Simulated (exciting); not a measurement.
# Core excitons at the O K edge of SiO2 (Quartz), part 2 of 2

How far do the exchange and direct terms reshape the O K edge of SiO2 (Quartz)?

exciting sodium; X-ray absorption, core-level Bethe-Salpeter equation, exchange and statically screened direct term, Tamm-Dancoff, all-electron LAPW+lo LDA.

So far. Step 5 (Independent particles): Maxima (height): 4.5 eV (0.40), 6.3 eV (0.53), 9.5 eV (0.35), 11.1 eV (0.28) and 15.1 eV (0.19). The spectrum differs from the singlet run by 96 % r.m.s. Moving the earlier curve by +5.5 eV leaves 42 %. The highest maximum lies at 6.3 eV (0.53), against 0.4 eV (1.00). Step 6 (Exchange alone): Maxima (height): 4.5 eV (0.38), 6.4 eV (0.52), 9.5 eV (0.36), 11.1 eV (0.28) and 15.3 eV (0.20). The spectrum differs from the independent-particle run by 3 % r.m.s.

## 7. Broadening (continued)

Against the singlet run the r.m.s. difference is 31 %. The highest maximum lies at 0.6 eV (0.57), against 0.4 eV (1.00). Only the width of each line changes; the area stays. A table step wider than the lines misses their tops.

```tsv
E (eV)	first run	this run
-9.0	0.01	0.02
-8.0	0.01	0.02
-7.0	0.01	0.03
-6.0	0.01	0.03
-5.0	0.02	0.05
-4.0	0.02	0.07
-3.0	0.04	0.10
-2.0	0.10	0.18
-1.0	0.24	0.32
0.0	0.88	0.52
1.0	0.76	0.56
2.0	0.50	0.45
3.0	0.34	0.35
4.0	0.30	0.28
5.0	0.21	0.23
6.0	0.16	0.19
7.0	0.20	0.18
8.0	0.17	0.17
9.0	0.14	0.15
10.0	0.14	0.13
11.0	0.11	0.12
12.0	0.10	0.10
13.0	0.09	0.09
14.0	0.08	0.09
15.0	0.07	0.08
16.0	0.07	0.07
```

## 8. Coarser mesh

Changed against the first singlet run: k mesh from 3×3×3 to 2×2×2.

input.xml reads:

```
<input>
  <title>SiO2</title>
  <structure speciespath="." autormt="false" epslat="1.0e-5">
    <crystal>
      <basevect>9.2895156817 0.0000000000 0.0000000000</basevect>
      <basevect>-4.6447578409 8.0449565692 0.0000000000</basevect>
      <basevect>0.0000000000 0.0000000000 10.2217175788</basevect>
    </crystal>
    <species speciesfile="Si.xml" rmt="1.708">
      <atom coord="0.4697000000 0.4697000000 0.0000000000"/>
      <atom coord="0.0000000000 0.5303000000 0.6666666667"/>
      <atom coord="0.5303000000 0.0000000000 0.3333333333"/>
    </species>
    <species speciesfile="O.xml" rmt="1.238">
      <atom coord="0.8538000000 0.2680000000 0.4523333333"/>
      <atom coord="0.7320000000 0.5858000000 0.7856666667"/>
      <atom coord="0.4142000000 0.1462000000 0.1190000000"/>
      <atom coord="0.2680000000 0.8538000000 0.5476666667"/>
      <atom coord="0.5858000000 0.7320000000 0.2143333333"/>
      <atom coord="0.1462000000 0.4142000000 0.8810000000"/>
    </species>
  </structure>
  <groundstate do="skip" xctype="LDA_PW" ngridk="3 3 3" rgkmax="6.5" gmaxvr="14" nempty="8" swidth="0.001" maxscl="100" epsengy="1e-5"/>
  <xs xstype="BSE" ngridk="2 2 2" ngridq="2 2 2" vkloff="0.097 0.273 0.493" rgkmax="6.5" nempty="42" gqmax="3" lmaxapwwf="5" lmaxemat="2" broad="0.01654" tevout="true">
    <energywindow intv="18.128 19.745" points="439"/>
    <screening screentype="full" nempty="70"/>
    <BSE xas="true" xasspecies="2" xasatom="1" xasedge="K" bsetype="singlet" nstlxas="1 38"/>
    <qpointset>
      <qpoint>0 0 0</qpoint>
    </qpointset>
    <plan>
      <doonly task="xsgeneigvec"/>
      <doonly task="writepmatxs"/>
      <doonly task="scrgeneigvec"/>
      <doonly task="scrwritepmat"/>
      <doonly task="screen"/>
      <doonly task="scrcoulint"/>
      <doonly task="exccoulint"/>
    </plan>
  </xs>
</input>
```

input.xml for the last start (plan only) reads:

```
  <plan>
    <doonly task="bse"/>
  </plan>
```

Command:

```
$ OMP_NUM_THREADS=1 mpirun -n 4 exciting
$ OMP_NUM_THREADS=4 exciting
```

Numbers of over 12 decimals in the logs are rounded to 6 here.

Log:

```text
| EXCITING SODIUM started for task xsgeneigvec ( 301)                          =
One-shot GS runs for BSE calculations
One-shot GS runs for k+qmt/2 grids
Info(xsgeneigvec): Generating eigenvectors for Q-point      1
Info(xsgeneigvec): Generation of eigenvectors finished
| EXCITING SODIUM started for task writepmatxs ( 320)                          =
Info(writepmatxs): Momentum matrix elements finished
| EXCITING SODIUM started for task scrgeneigvec ( 401)                         =
One-shot GS runs for BSE calculations
One-shot GS runs for k+qmt/2 grids
[...]
Info(setup_bse_block): Setting up RR part of hamiltonian
Info(setup_bse_block): Singlet spin state
Info(bse): Diagonalizing RR Hamiltonian (TDA)
Info(bse): Invoking Lapack routine ZHEEVR
       608 eigen solutions found in the interval:
         i1=       1 i2=     608
Info(bse): Writing excition energies and oscillator strengths to text file.
Info(makespectrum_dist): Making spectrum using formula for coupling with time reversed AR basis.
Info(makespectrum_dist): Using formalism for vanishing momentum transfer.
Info(writederived): Writing quantities derived from the macroscopic dielectric function.
Info(bselauncher): Spectrum finished for iqmt=  1
Info(bselauncher): All done for BSE type singlet
```

The job ended after 6.3 min (4 MPI ranks of Intel Xeon at 2.70GHz, shared host).

Wall time by task: xsgeneigvec 30 s, writepmatxs 12 s, scrgeneigvec 30 s, scrwritepmat 15 s, screen 39 s, scrcoulint 44 s, exccoulint 3.4 min, bse 1.1 s.

These settings are cheaper. The spectrum differs from the singlet run by 8 % r.m.s. The highest maximum lies at 0.3 eV (0.91), against 0.4 eV (1.00). The first bright state moves from -1.58 to -1.51 eV. The lowest bare transition of this run lies at 0.93 eV, against 0.45. A coarse mesh samples few band energies, and it inflates the long-range part of the attraction.

```tsv
E (eV)	first run	this run
-4.0	0.02	0.02
-3.0	0.04	0.04
-2.0	0.10	0.09
-1.0	0.24	0.25
0.0	0.88	0.81
1.0	0.76	0.83
2.0	0.50	0.51
3.0	0.34	0.34
4.0	0.30	0.28
5.0	0.21	0.20
6.0	0.16	0.15
7.0	0.20	0.22
8.0	0.17	0.17
9.0	0.14	0.14
10.0	0.14	0.14
11.0	0.11	0.11
12.0	0.10	0.09
13.0	0.09	0.10
14.0	0.08	0.08
15.0	0.07	0.08
16.0	0.07	0.08
```

## 9. The levels of theory side by side

```tsv
level	curve passes 0.15 (eV)	highest maximum (eV)	its height
IP	2.6	6.3	0.53
RPA	2.7	6.4	0.52
singlet	-1.6	0.4	1.00
```

```tsv
E (eV)	IP	RPA	singlet
-4.0	0.01	0.01	0.02
-3.0	0.01	0.01	0.04
-2.0	0.01	0.01	0.10
-1.0	0.01	0.01	0.24
0.0	0.02	0.02	0.88
1.0	0.05	0.04	0.76
2.0	0.10	0.10	0.50
3.0	0.21	0.20	0.34
4.0	0.36	0.34	0.30
5.0	0.39	0.37	0.21
6.0	0.50	0.48	0.16
7.0	0.51	0.51	0.20
8.0	0.35	0.36	0.17
9.0	0.32	0.33	0.14
10.0	0.26	0.27	0.14
11.0	0.28	0.28	0.11
12.0	0.26	0.26	0.10
13.0	0.21	0.22	0.09
14.0	0.19	0.19	0.08
15.0	0.19	0.20	0.07
16.0	0.16	0.17	0.07
```

## 10. Results

| Quantity | Value |
| --- | --- |
| absorber and edge | O K, atom 4 |
| surroundings | 2 Si at 1.61 Å (bent, 144°, site symmetry 1) |
| first bright state | -1.58 eV from the Kohn–Sham onset, on this mesh |
| highest maximum | 0.4 eV |
| cost of the BSE run | 26 min on 4 MPI ranks of Intel Xeon at 2.70GHz, shared host; the last task ran on as many threads |

In words: Is a core exciton bound? Yes on this mesh: the first bright state (over 5 % of the brightest) lies at -1.58 eV from the Kohn–Sham onset and at -2.02 eV from the lowest bare transition of its own mesh. Changing the half width (eV) from 0.45 to 1.35 alters the spectrum by 31 % r.m.s. Exchange alone changes the independent-particle spectrum by 3 % r.m.s. With 27 k points the binding energies are rough, and fine structure above the first lines is partly noise of the mesh. The kernel cutoff is low for a compact core orbital, so the effect of exchange is a lower bound. The zero comes from the unshifted 3×3×3 ground-state mesh; it is exact only where the band minimum lies on that mesh. The Kohn–Sham onset, 505 eV, is no photon energy: the scale needs a rigid shift. Bands and screening come from semilocal DFT, whose small gap overscreens. Vibrations and energy-dependent lifetimes are left out. The structure is a published determination, not relaxed.

[Banner, clock and machine lines of the logs are left out without a mark of their own.]

[Logs are printed without paths, hosts, clocks, repeated set-up lines and the standing remarks that a program may print on its own settings, such as how far it seeks lower states.]

[Hosts, paths, dates, database ids (printed as entryN), source tags and the programs' standing remarks are cut or masked in the printed files.]
